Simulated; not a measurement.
# O_i (8-fold void) (0) in a 81-atom cell of Li2O (Fm-3m)

How does the lattice of Li2O (Fm-3m) respond to O_i (8-fold void) at charge 0, and which states lie at the filling edge? The model is a cell of 81 host atoms with 1 O put in.

Calculated with an electronic-structure code; plane-wave PAW DFT, PBEsol; relaxation and single points of a defect supercell.

### 1. The structure

The cell holds 82 atoms: 54 Li and 28 O. Cell: a = 9.712 Å, b = 9.712 Å, c = 9.712 Å, α = 60.0°, β = 60.0°, γ = 60.0°. It derives from Li2O (space group Fm-3m). Nearest the centre at fractional (0.167, 0.833, 0.833): O82 at 0.00 Å, Li16 at 1.98 Å, Li53 at 1.98 Å, Li22 at 1.98 Å, Li26 at 1.98 Å, Li20 at 1.98 Å, Li79 at 1.98 Å, Li8 at 1.98 Å.

The host's dielectric constants go in as inputs: 2.94 for the electrons alone, 7.44 with the ions, from a response run on this crystal (DFPT, PBEsol) at that run's own cell.

The cell's shortest repeat is 9.7 Å.

### 2. Geometry, PBEsol

Each atom starts 0.05 Å or so off its site in a random direction: a symmetric start keeps its symmetry, and would miss off-centre moves and Jahn–Teller distortions. Forces are taken at one point at (¼, ¼, ¼).

A first try with fixed occupations did not converge (60 cycles in all, 20 s). This run has a Fermi–Dirac width of 0.01 eV.

Input file q0.relax_smeared/input.yaml:

```yaml
crystal:
  lattice:
    - [0.0, 6.86718926, 6.86718926]
    - [6.86718926, 0.0, 6.86718926]
    - [6.86718926, 6.86718926, 0.0]
  atoms:
    - { symbol: Li, position: [0.25, 0.25, 0.25] }
    - { symbol: Li, position: [0.08333333, 0.08333333, 0.08333333] }
    - { symbol: O, position: [0.0, 0.0, 0.0] }
    - { symbol: Li, position: [0.25, 0.25, 0.58333333] }
    - { symbol: Li, position: [0.08333333, 0.08333333, 0.41666667] }
    - { symbol: O, position: [0.0, 0.0, 0.33333333] }
    - { symbol: Li, position: [0.25, 0.25, 0.91666667] }
    - { symbol: Li, position: [0.08333333, 0.08333333, 0.75] }
    - { symbol: O, position: [0.0, 0.0, 0.66666667] }
    - { symbol: Li, position: [0.25, 0.58333333, 0.25] }
    - { symbol: Li, position: [0.08333333, 0.41666667, 0.08333333] }
    - { symbol: O, position: [0.0, 0.33333333, 0.0] }
    - { symbol: Li, position: [0.25, 0.58333333, 0.58333333] }
    - { symbol: Li, position: [0.08333333, 0.41666667, 0.41666667] }
    - { symbol: O, position: [0.0, 0.33333333, 0.33333333] }
    - { symbol: Li, position: [0.25, 0.58333333, 0.91666667] }
    - { symbol: Li, position: [0.08333333, 0.41666667, 0.75] }
    - { symbol: O, position: [0.0, 0.33333333, 0.66666667] }
    - { symbol: Li, position: [0.25, 0.91666667, 0.25] }
    - { symbol: Li, position: [0.08333333, 0.75, 0.08333333] }
    - { symbol: O, position: [0.0, 0.66666667, 0.0] }
    - { symbol: Li, position: [0.25, 0.91666667, 0.58333333] }
    - { symbol: Li, position: [0.08333333, 0.75, 0.41666667] }
    - { symbol: O, position: [0.0, 0.66666667, 0.33333333] }
    - { symbol: Li, position: [0.25, 0.91666667, 0.91666667] }
    - { symbol: Li, position: [0.08333333, 0.75, 0.75] }
    - { symbol: O, position: [0.0, 0.66666667, 0.66666667] }
    - { symbol: Li, position: [0.58333333, 0.25, 0.25] }
    - { symbol: Li, position: [0.41666667, 0.08333333, 0.08333333] }
    - { symbol: O, position: [0.33333333, 0.0, 0.0] }
    - { symbol: Li, position: [0.58333333, 0.25, 0.58333333] }
    - { symbol: Li, position: [0.41666667, 0.08333333, 0.41666667] }
    - { symbol: O, position: [0.33333333, 0.0, 0.33333333] }
    - { symbol: Li, position: [0.58333333, 0.25, 0.91666667] }
    - { symbol: Li, position: [0.41666667, 0.08333333, 0.75] }
    - { symbol: O, position: [0.33333333, 0.0, 0.66666667] }
    - { symbol: Li, position: [0.58333333, 0.58333333, 0.25] }
    - { symbol: Li, position: [0.41666667, 0.41666667, 0.08333333] }
    - { symbol: O, position: [0.33333333, 0.33333333, 0.0] }
    - { symbol: Li, position: [0.58333333, 0.58333333, 0.58333333] }
    - { symbol: Li, position: [0.41666667, 0.41666667, 0.41666667] }
    - { symbol: O, position: [0.33333333, 0.33333333, 0.33333333] }
    - { symbol: Li, position: [0.58333333, 0.58333333, 0.91666667] }
    - { symbol: Li, position: [0.41666667, 0.41666667, 0.75] }
    - { symbol: O, position: [0.33333333, 0.33333333, 0.66666667] }
    - { symbol: Li, position: [0.58333333, 0.91666667, 0.25] }
    - { symbol: Li, position: [0.41666667, 0.75, 0.08333333] }
    - { symbol: O, position: [0.33333333, 0.66666667, 0.0] }
    - { symbol: Li, position: [0.58333333, 0.91666667, 0.58333333] }
    - { symbol: Li, position: [0.41666667, 0.75, 0.41666667] }
    - { symbol: O, position: [0.33333333, 0.66666667, 0.33333333] }
    - { symbol: Li, position: [0.58333333, 0.91666667, 0.91666667] }
    - { symbol: Li, position: [0.41666667, 0.75, 0.75] }
    - { symbol: O, position: [0.33333333, 0.66666667, 0.66666667] }
    - { symbol: Li, position: [0.91666667, 0.25, 0.25] }
    - { symbol: Li, position: [0.75, 0.08333333, 0.08333333] }
    - { symbol: O, position: [0.66666667, 0.0, 0.0] }
    - { symbol: Li, position: [0.91666667, 0.25, 0.58333333] }
    - { symbol: Li, position: [0.75, 0.08333333, 0.41666667] }
    - { symbol: O, position: [0.66666667, 0.0, 0.33333333] }
    - { symbol: Li, position: [0.91666667, 0.25, 0.91666667] }
    - { symbol: Li, position: [0.75, 0.08333333, 0.75] }
    - { symbol: O, position: [0.66666667, 0.0, 0.66666667] }
    - { symbol: Li, position: [0.91666667, 0.58333333, 0.25] }
    - { symbol: Li, position: [0.75, 0.41666667, 0.08333333] }
    - { symbol: O, position: [0.66666667, 0.33333333, 0.0] }
    - { symbol: Li, position: [0.91666667, 0.58333333, 0.58333333] }
    - { symbol: Li, position: [0.75, 0.41666667, 0.41666667] }
    - { symbol: O, position: [0.66666667, 0.33333333, 0.33333333] }
    - { symbol: Li, position: [0.91666667, 0.58333333, 0.91666667] }
    - { symbol: Li, position: [0.75, 0.41666667, 0.75] }
    - { symbol: O, position: [0.66666667, 0.33333333, 0.66666667] }
    - { symbol: Li, position: [0.91666667, 0.91666667, 0.25] }
    - { symbol: Li, position: [0.75, 0.75, 0.08333333] }
    - { symbol: O, position: [0.66666667, 0.66666667, 0.0] }
    - { symbol: Li, position: [0.91666667, 0.91666667, 0.58333333] }
    - { symbol: Li, position: [0.75, 0.75, 0.41666667] }
    - { symbol: O, position: [0.66666667, 0.66666667, 0.33333333] }
    - { symbol: Li, position: [0.91666667, 0.91666667, 0.91666667] }
    - { symbol: Li, position: [0.75, 0.75, 0.75] }
    - { symbol: O, position: [0.66666667, 0.66666667, 0.66666667] }
    - { symbol: O, position: [0.166667, 0.833333, 0.833333] }
  host:
    repeats: [3, 3, 3]
    atoms:
      - { symbol: Li, position: [0.75, 0.75, 0.75] }
      - { symbol: Li, position: [0.25, 0.25, 0.25] }
      - { symbol: O, position: [0.0, 0.0, 0.0] }
basis:
  ecutwfc: 420
  xc_grid: 2
hamiltonian:
  xc: pbesol
  pseudopotentials: { kind: paw, paw: { folder: soft_1 }, xc_functional: pbe }
kpoints:
  mp_grid: { grid: [1, 1, 1], shift: [0.25, 0.25, 0.25] }
scf:
  occupations: { method: fermi_dirac, width: 0.01 }
  max_iter: 60
output:
  forces: true
  charged_corrections:
    epsilon: 2.94
    static_epsilon: 7.44
    defect_position: [0.166667, 0.833333, 0.833333]
relax:
  f_tol: 0.02
  max_steps: 80
  random_displacement: { amplitude: 0.05, seed: 9350 }
checkpoint:
  write: "../q0.relax_smeared.run"
  compress: false
  write_wavefunctions: true
  write_every: 100000
```

The run is started by

```bash
$ dft run input.yaml --threads 4 --pin off --max-ram 7536MiB --backend cpu --events-out ev --progress --plain --runs-dir out
```

Numbers of over 12 decimals in the logs are rounded to 6 here.

Log:

```text
[... repeated set-up lines and file paths are left out, and long positions are rounded to six places ...]
Engine: dft, aarch64-unknown-linux-gnu
Pseudopotentials: kind: paw
Pseudopotential: Li, paw, valence charge 3, recommended cutoff 420 eV (normal), soft_1/Li.paw
Pseudopotential: O, paw, valence charge 6, recommended cutoff 420 eV (normal), soft_1/O.paw
Functional definition: PBEsol
  exchange = pbesol_x
  correlation = pbesol_c
Crystal: 82 atoms, lattice volume = 647.690 Å³
Basis set: ecut = 420 eV, 12627 PW (Γ), exchange–correlation on 144×144×144 points (8 copies of the dense FFT grid, shifted against one another)
Bands: 247, of which v1, the nominal top of the filled ones, is band 165 counted from 1 (164 counted from 0)
Symmetry: 1 space group operations
k-points: 1
Non-local potential: Li, projectors of the file, l = 0: 3, l = 1: 2, l = 2: 1
Non-local potential: O, projectors of the file, l = 0: 2, l = 1: 2, l = 2: 1
PAW form: soft (Blöchl's): semilocal exchange-correlation on the pseudo side does not see the compensation charge
PAW frozen core: O, regenerated for the run's functional, and the local potential with it (the file was generated under x = pbe(κ = 0.804, μ = 0.219515), c = pbe(β = 0.066725))
PAW one-centre angular grid: Li, 110 points (default); XC on 64 Gauss nodes
PAW one-centre angular grid: O, 110 points (default); XC on 64 Gauss nodes
Initial density: superposition of atomic densities (chi_scale 0.1, normalization cell, long waves kept (reshape's long-wave potential 0.38 eV rms))
Initial wavefunctions: pseudopotential atomic-orbital guess
Functional: x = pbesol(κ = 0.804, μ = 0.123457), c = pbesol(β = 0.046)
SCF iter   1: F=—  HF=-26740.499113 eV  |F-HF|=—  |Δ(HF+E_count)|=         —  Δρ=5.96e-2  dr2=1.85e1  ethr=3.10e-3  ⟨swp⟩=5.0  Hψ=963  notcnv=0  defer=49
preconditioner: auto → Resta (q_TF=auto, 2.438 Å⁻¹)  ε∞=3.1  [insulator: Δε(μ)=0.093 eV  Ē_g=15.103 eV  σ=0.010 eV  W_gap=0.98  n_scr=168 (ndim 8)  ℏωp=21.7 eV  f_vac=0.000  D(μ)=3.83/eV (n_scr^D=14)  ε∞_Penn≈3.1]
SCF iter   2: F=—  HF=-26740.418739 eV  |F-HF|=—  |Δ(HF+E_count)|=   8.04e-2  Δρ=3.99e-2  dr2=7.69e0  ethr=3.10e-3  ⟨swp⟩=2.0  Hψ=377  notcnv=0  defer=74
SCF iter   3: F=—  HF=-26740.724167 eV  |F-HF|=—  |Δ(HF+E_count)|=   3.05e-1  Δρ=3.34e-2  dr2=5.41e0  ethr=2.33e-3  ⟨swp⟩=2.0  Hψ=404  notcnv=0  defer=74
SCF iter   4: F=—  HF=-26740.801856 eV  |F-HF|=—  |Δ(HF+E_count)|=   7.77e-2  Δρ=3.08e-2  dr2=4.48e0  ethr=1.64e-3  ⟨swp⟩=2.0  Hψ=183  notcnv=0  defer=74
SCF iter   5: F=—  HF=-26740.759513 eV  |F-HF|=—  |Δ(HF+E_count)|=   4.23e-2  Δρ=2.99e-2  dr2=4.27e0  ethr=1.36e-3  ⟨swp⟩=1.0  Hψ=285  notcnv=0  defer=74
SCF iter   6: F=—  HF=-26740.504120 eV  |F-HF|=—  |Δ(HF+E_count)|=   2.55e-1  Δρ=1.18e-2  dr2=5.20e-1  ethr=1.29e-3  ⟨swp⟩=1.0  Hψ=170  notcnv=0  defer=74
SCF iter   7: F=—  HF=-26740.543396 eV  |F-HF|=—  |Δ(HF+E_count)|=   3.93e-2  Δρ=2.13e-2  dr2=1.47e0  ethr=1.57e-4  ⟨swp⟩=1.0  Hψ=170  notcnv=0  defer=75  recentre
SCF iter   8: F=—  HF=-26740.497618 eV  |F-HF|=—  |Δ(HF+E_count)|=   4.58e-2  Δρ=9.22e-3  dr2=2.24e-1  ethr=1.57e-4  ⟨swp⟩=1.0  Hψ=285  notcnv=0  defer=77
SCF iter   9: F=—  HF=-26740.511031 eV  |F-HF|=—  |Δ(HF+E_count)|=   1.34e-2  Δρ=1.88e-2  dr2=1.43e0  ethr=6.79e-5  ⟨swp⟩=2.0  Hψ=171  notcnv=0  defer=77  recentre
SCF iter  10: F=—  HF=-26740.490790 eV  |F-HF|=—  |Δ(HF+E_count)|=   2.02e-2  Δρ=6.79e-3  dr2=1.42e-1  ethr=6.79e-5  ⟨swp⟩=1.0  Hψ=170  notcnv=0  defer=77
SCF iter  11: F=—  HF=-26740.501899 eV  |F-HF|=—  |Δ(HF+E_count)|=   1.11e-2  Δρ=1.52e-2  dr2=1.08e0  ethr=4.30e-5  ⟨swp⟩=2.0  Hψ=174  notcnv=0  defer=77  recentre
SCF iter  12: F=—  HF=-26740.497552 eV  |F-HF|=—  |Δ(HF+E_count)|=   4.35e-3  Δρ=1.46e-2  dr2=9.72e-1  ethr=4.30e-5  ⟨swp⟩=1.0  Hψ=170  notcnv=0  defer=77
SCF iter  13: F=—  HF=-26740.482115 eV  |F-HF|=—  |Δ(HF+E_count)|=   1.54e-2  Δρ=5.84e-3  dr2=9.90e-2  ethr=4.30e-5  ⟨swp⟩=1.0  Hψ=170  notcnv=0  defer=77
SCF iter  14: F=—  HF=-26740.479185 eV  |F-HF|=—  |Δ(HF+E_count)|=   2.93e-3  Δρ=3.35e-3  dr2=2.49e-2  ethr=3.00e-5  ⟨swp⟩=1.0  Hψ=170  notcnv=0  defer=77
SCF iter  15: F=—  HF=-26740.477969 eV  |F-HF|=—  |Δ(HF+E_count)|=   1.22e-3  Δρ=1.32e-3  dr2=8.44e-3  ethr=7.55e-6  ⟨swp⟩=1.0  Hψ=170  notcnv=0  defer=77
SCF iter  16: F=—  HF=-26740.478397 eV  |F-HF|=—  |Δ(HF+E_count)|=   4.28e-4  Δρ=2.24e-3  dr2=1.82e-2  ethr=2.56e-6  ⟨swp⟩=1.0  Hψ=247  notcnv=0  defer=77
SCF iter  17: F=—  HF=-26740.478941 eV  |F-HF|=—  |Δ(HF+E_count)|=   5.44e-4  Δρ=3.92e-3  dr2=2.76e-2  ethr=2.56e-6  ⟨swp⟩=2.0  Hψ=286  notcnv=0  defer=77
SCF iter  18: F=—  HF=-26740.477875 eV  |F-HF|=—  |Δ(HF+E_count)|=   1.07e-3  Δρ=1.28e-3  dr2=7.00e-3  ethr=2.56e-6  ⟨swp⟩=1.0  Hψ=170  notcnv=0  defer=77
SCF iter  19: F=—  HF=-26740.477793 eV  |F-HF|=—  |Δ(HF+E_count)|=   8.13e-5  Δρ=4.57e-4  dr2=1.03e-3  ethr=2.12e-6  ⟨swp⟩=1.0  Hψ=170  notcnv=0  defer=77
SCF iter  20: F=—  HF=-26740.477781 eV  |F-HF|=—  |Δ(HF+E_count)|=   1.18e-5  Δρ=5.05e-4  dr2=1.10e-3  ethr=3.13e-7  ⟨swp⟩=1.0  Hψ=170  notcnv=0  defer=77
SCF iter  21: F=—  HF=-26740.477772 eV  |F-HF|=—  |Δ(HF+E_count)|=   8.88e-6  Δρ=3.98e-4  dr2=5.46e-4  ethr=3.13e-7  ⟨swp⟩=1.0  Hψ=170  notcnv=0  defer=77
SCF iter  22: F=—  HF=-26740.477764 eV  |F-HF|=—  |Δ(HF+E_count)|=   8.40e-6  Δρ=2.03e-4  dr2=1.83e-4  ethr=1.65e-7  ⟨swp⟩=1.0  Hψ=170  notcnv=0  defer=77
SCF iter  23: F=—  HF=-26740.477760 eV  |F-HF|=—  |Δ(HF+E_count)|=   3.66e-6  Δρ=8.50e-5  dr2=5.36e-5  ethr=5.54e-8  ⟨swp⟩=1.0  Hψ=170  notcnv=0  defer=77
SCF iter  24: F=—  HF=-26740.477762 eV  |F-HF|=—  |Δ(HF+E_count)|=   1.19e-6  Δρ=7.25e-5  dr2=2.91e-5  ethr=1.62e-8  ⟨swp⟩=1.0  Hψ=170  notcnv=0  defer=77
SCF iter  25: F=-26740.477753 eV  HF=-26740.477760 eV  |F-HF|=6.82e-6  |Δ(HF+E_count)|=   2.03e-6  Δρ=3.56e-5  dr2=9.11e-6  ethr=3.03e-9  ⟨swp⟩=2.0  Hψ=506  notcnv=0
SCF 1 converged in 25 iterations: F = -26740.477753 eV  dr2 = 9.11e-6
  greatest PAW one-centre occupation: 1.000 electrons in one spin orbital (limit 2), on the Li atom at site 7 (counted from 0), in its partial waves of l = 0
relax step   1: F+E_penalty+E_count = -26740.47775276 eV  Δ(F+E_penalty+E_count) = +0.000e0 eV  max|allowed force component| = 2.423e0 eV/Å  Δτ_max = 0.0000 Å  (25 SCF iters, dr2 threshold 1.00e-5 eV, accepted)
[... the SCF cycles and remarks between the steps are left out from here to the last step ...]
relax step   2: F+E_penalty+E_count = -26741.52692356 eV  Δ(F+E_penalty+E_count) = -1.049e0 eV  max|allowed force component| = 1.284e0 eV/Å  Δτ_max = 0.0890 Å  (17 SCF iters, dr2 threshold 1.00e-4 eV, accepted)
relax step   3: F+E_penalty+E_count = -26742.04026869 eV  Δ(F+E_penalty+E_count) = -5.133e-1 eV  max|allowed force component| = 7.726e-2 eV/Å  Δτ_max = 0.1087 Å  (18 SCF iters, dr2 threshold 1.00e-4 eV, accepted)
relax step   4: F+E_penalty+E_count = -26742.04560426 eV  Δ(F+E_penalty+E_count) = -5.336e-3 eV  max|allowed force component| = 2.460e-2 eV/Å  Δτ_max = 0.0279 Å  (25 SCF iters, accepted)
SCF iter   1: F=—  HF=-26742.055562 eV  |F-HF|=—  |Δ(HF+E_count)|=         —  Δρ=1.20e-2  dr2=8.56e-1  ethr=8.20e-4  ⟨swp⟩=5.0  Hψ=523  notcnv=0  defer=15
SCF iter   2: F=—  HF=-26742.115019 eV  |F-HF|=—  |Δ(HF+E_count)|=   5.95e-2  Δρ=2.13e-2  dr2=2.10e0  ethr=2.59e-4  ⟨swp⟩=1.0  Hψ=285  notcnv=0  defer=31  recentre
SCF iter   3: F=—  HF=-26742.069828 eV  |F-HF|=—  |Δ(HF+E_count)|=   4.52e-2  Δρ=1.54e-2  dr2=1.30e0  ethr=2.59e-4  ⟨swp⟩=1.0  Hψ=170  notcnv=0  defer=31
SCF iter   4: F=—  HF=-26742.051284 eV  |F-HF|=—  |Δ(HF+E_count)|=   1.85e-2  Δρ=7.59e-3  dr2=2.86e-1  ethr=2.59e-4  ⟨swp⟩=1.0  Hψ=170  notcnv=0  defer=31
SCF iter   5: F=—  HF=-26742.047335 eV  |F-HF|=—  |Δ(HF+E_count)|=   3.95e-3  Δρ=3.95e-3  dr2=7.69e-2  ethr=8.66e-5  ⟨swp⟩=1.0  Hψ=170  notcnv=0  defer=50
SCF iter   6: F=—  HF=-26742.050685 eV  |F-HF|=—  |Δ(HF+E_count)|=   3.35e-3  Δρ=9.05e-3  dr2=4.72e-1  ethr=2.33e-5  ⟨swp⟩=1.0  Hψ=170  notcnv=0  defer=74  recentre
SCF iter   7: F=—  HF=-26742.048802 eV  |F-HF|=—  |Δ(HF+E_count)|=   1.88e-3  Δρ=7.18e-3  dr2=3.02e-1  ethr=2.33e-5  ⟨swp⟩=1.0  Hψ=170  notcnv=0  defer=74
SCF iter   8: F=—  HF=-26742.046872 eV  |F-HF|=—  |Δ(HF+E_count)|=   1.93e-3  Δρ=4.11e-3  dr2=1.02e-1  ethr=2.33e-5  ⟨swp⟩=1.0  Hψ=170  notcnv=0  defer=74
SCF iter   9: F=—  HF=-26742.046559 eV  |F-HF|=—  |Δ(HF+E_count)|=   3.12e-4  Δρ=3.40e-3  dr2=6.79e-2  ethr=2.33e-5  ⟨swp⟩=1.0  Hψ=170  notcnv=0  defer=74
SCF iter  10: F=—  HF=-26742.046424 eV  |F-HF|=—  |Δ(HF+E_count)|=   1.35e-4  Δρ=3.04e-3  dr2=5.16e-2  ethr=2.06e-5  ⟨swp⟩=1.0  Hψ=170  notcnv=0  defer=76
SCF iter  11: F=—  HF=-26742.045854 eV  |F-HF|=—  |Δ(HF+E_count)|=   5.70e-4  Δρ=6.23e-4  dr2=2.35e-3  ethr=1.56e-5  ⟨swp⟩=1.0  Hψ=170  notcnv=0  defer=76
SCF iter  12: F=—  HF=-26742.045811 eV  |F-HF|=—  |Δ(HF+E_count)|=   4.28e-5  Δρ=2.39e-4  dr2=3.53e-4  ethr=7.13e-7  ⟨swp⟩=1.0  Hψ=170  notcnv=0  defer=77
SCF iter  13: F=—  HF=-26742.045820 eV  |F-HF|=—  |Δ(HF+E_count)|=   8.19e-6  Δρ=1.80e-4  dr2=2.73e-4  ethr=1.07e-7  ⟨swp⟩=1.0  Hψ=170  notcnv=0  defer=77
SCF iter  14: F=—  HF=-26742.045815 eV  |F-HF|=—  |Δ(HF+E_count)|=   4.96e-6  Δρ=4.00e-5  dr2=1.22e-5  ethr=8.28e-8  ⟨swp⟩=1.0  Hψ=170  notcnv=0  defer=77
SCF iter  15: F=—  HF=-26742.046231 eV  |F-HF|=—  |Δ(HF+E_count)|=   4.16e-4  Δρ=3.93e-5  dr2=1.37e-5  ethr=3.70e-9  ⟨swp⟩=1.0  Hψ=170  notcnv=0  defer=77
SCF iter  16: F=—  HF=-26742.046230 eV  |F-HF|=—  |Δ(HF+E_count)|=   6.90e-7  Δρ=2.22e-5  dr2=2.81e-6  ethr=3.70e-9  ⟨swp⟩=1.0  Hψ=170  notcnv=0  defer=77
SCF iter  17: F=—  HF=-26742.046230 eV  |F-HF|=—  |Δ(HF+E_count)|=   4.88e-8  Δρ=1.42e-5  dr2=8.34e-7  ethr=8.53e-10  ⟨swp⟩=1.0  Hψ=170  notcnv=0  defer=77
SCF iter  18: F=—  HF=-26742.046230 eV  |F-HF|=—  |Δ(HF+E_count)|=   3.91e-8  Δρ=1.52e-5  dr2=7.48e-7  ethr=2.53e-10  ⟨swp⟩=1.0  Hψ=170  notcnv=0  defer=77
SCF iter  19: F=—  HF=-26742.046230 eV  |F-HF|=—  |Δ(HF+E_count)|=   1.61e-8  Δρ=7.03e-6  dr2=1.74e-7  ethr=2.27e-10  ⟨swp⟩=1.0  Hψ=170  notcnv=0  defer=77
SCF iter  20: F=-26742.046230 eV  HF=-26742.046230 eV  |F-HF|=9.81e-9  |Δ(HF+E_count)|=   3.26e-9  Δρ=1.58e-6  dr2=1.66e-8  ethr=3.03e-11  ⟨swp⟩=2.0  Hψ=417  notcnv=0
SCF 5 converged in 20 iterations: F = -26742.046230 eV  dr2 = 1.66e-8
relax step   5: F+E_penalty+E_count = -26742.04622989 eV  Δ(F+E_penalty+E_count) = -6.256e-4 eV  max|allowed force component| = 1.758e-2 eV/Å  Δτ_max = 0.0084 Å  (20 SCF iters, accepted)
NSCF: frozen V_eff on 1 k-points
the band table was solved once a step of the walk had ended and its energy, with any forces and stress, was formed, with the checks that follow a solve (1104 applications of the Hamiltonian). They found nothing against the state; [...]
SCF converged after 20 iterations
Free energy (F): -26742.046230 eV
Harris-Foulkes:  -26742.046230 eV  (|F-HF|=9.81e-9)
Internal energy: -26742.011804 eV  (E = F + TS)
E sigma→0 (E₀):  -26742.029017 eV
Entropy (-TS):   -0.034426 eV (-0.420 meV/atom)
Fermi energy:    3.534763 eV
--- Per-component energies (eV) ---
  E_band       = -4597.036752
  E_kinetic    = 5699.909958
  E_local      = -15798.769965  (includes V_loc(G=0)·N_el)
  E_nonlocal   = 443.743511
  E_hartree    = 5201.155592
  E_xc         = -2514.176376
  E_vxc        = -3236.554409  (∫ρ·V_xc dr)
  E_paw        = -5620.729814  (= ΣΔE_a)
  E_vpaw       = -2107.714813  (= ΣTr[D̂ρ^β])
  E_aug_tail   = 0.037502  (compensation charges beyond the density's cutoff)
  E_ewald      = -14154.170274
  E_core_change = 0.988062  (= ΣΔE_core)
  E_smearing   = -0.034426  (= −TS)
  E_closure    = 0.000000  (closes the sum)
  Σ components = -26742.046230   (vs F -26742.046230, Δ=0.00e0)
--- Forces (eV/Å), atoms counted from 1 ---
  atom   1  Li     0.00099345    -0.00106224    -0.00254765
  atom   2  Li     0.01282770    -0.00074075     0.00371207
  [... 5 atoms left out ...]
  atom   8  Li     0.00697649     0.00239338     0.00804162
  [... 7 atoms left out ...]
  atom  16  Li    -0.00458546     0.00268099    -0.00721417
  [... 3 atoms left out ...]
  atom  20  Li     0.00656453     0.00442089     0.00042012
  [... 1 atom left out ...]
  atom  22  Li    -0.00431917    -0.00613195     0.00069228
  [... 2 atoms left out ...]
  atom  25  Li    -0.01610008    -0.01297576    -0.01693784
  atom  26  Li     0.00809445     0.00910195     0.00823644
  [... 26 atoms left out ...]
  atom  53  Li     0.00240877     0.00481933     0.00516408
  atom  54  O      0.01590839     0.00419647     0.00297958
  [... 24 atoms left out ...]
  atom  79  Li     0.00101238    -0.01163148    -0.00913844
  [... 2 atoms left out ...]
  atom  82  O      0.00135767    -0.00247020     0.00342859
  max |Σ_I F_I| component: 5.23e-6 eV/Å
--- Band table (eV) ---
  k-point 0: bands = ["-39.2722", "-39.1999", "-39.1988", "-39.1745", [... 239 left out ...] "16.3776", "16.4545", "16.4781", "16.4838"]
--- Relaxed structure (5 steps of the walk, 5 accepted, 0 SCFs on fresh bases) ---
  F+E_penalty+E_count = -26742.04622989 eV   max|allowed force component| = 1.758e-2 eV/Å
  atoms:
    - { symbol: Li, position: [0.249330, 0.250164, 0.250420] }
    - { symbol: Li, position: [0.083121, 0.084323, 0.084839] }
    [... 5 atoms left out ...]
    - { symbol: Li, position: [0.083680, 0.080771, 0.751155] }
    [... 7 atoms left out ...]
    - { symbol: Li, position: [0.249062, 0.586000, 0.915950] }
    [... 3 atoms left out ...]
    - { symbol: Li, position: [0.083669, 0.750838, 0.081065] }
    [... 1 atom left out ...]
    - { symbol: Li, position: [0.249472, 0.915736, 0.586241] }
    [... 2 atoms left out ...]
    - { symbol: Li, position: [0.246977, 0.914713, 0.914414] }
    - { symbol: Li, position: [0.085763, 0.752509, 0.752875] }
    [... 26 atoms left out ...]
    - { symbol: Li, position: [0.413924, 0.750642, 0.750788] }
    - { symbol: O, position: [0.346636, 0.654667, 0.654938] }
    [... 24 atoms left out ...]
    - { symbol: Li, position: [0.919052, 0.915985, 0.916800] }
    [... 2 atoms left out ...]
    - { symbol: O, position: [0.166455, 0.833358, 0.833729] }
```

It took 56 s on 4 threads of Arm Neoverse V2, shared host; peak memory 1.2 GiB; 3.5 min of CPU time.

(Continued in part 2 of 2.)

[Logs are printed without paths, hosts, clocks, repeated set-up lines and the standing remarks that a program may print on its own settings, such as how far it seeks lower states.]

[Hosts, paths, dates, database ids (printed as entryN), source tags and the programs' standing remarks are cut or masked in the printed files.]

[A defect's name tells the site on which it was built; relaxed atoms can leave that site.]

[For some hosts the program warned that the k-mesh of the response run may be too coarse for force constants and the static dielectric constant; such warnings are not shown here.]
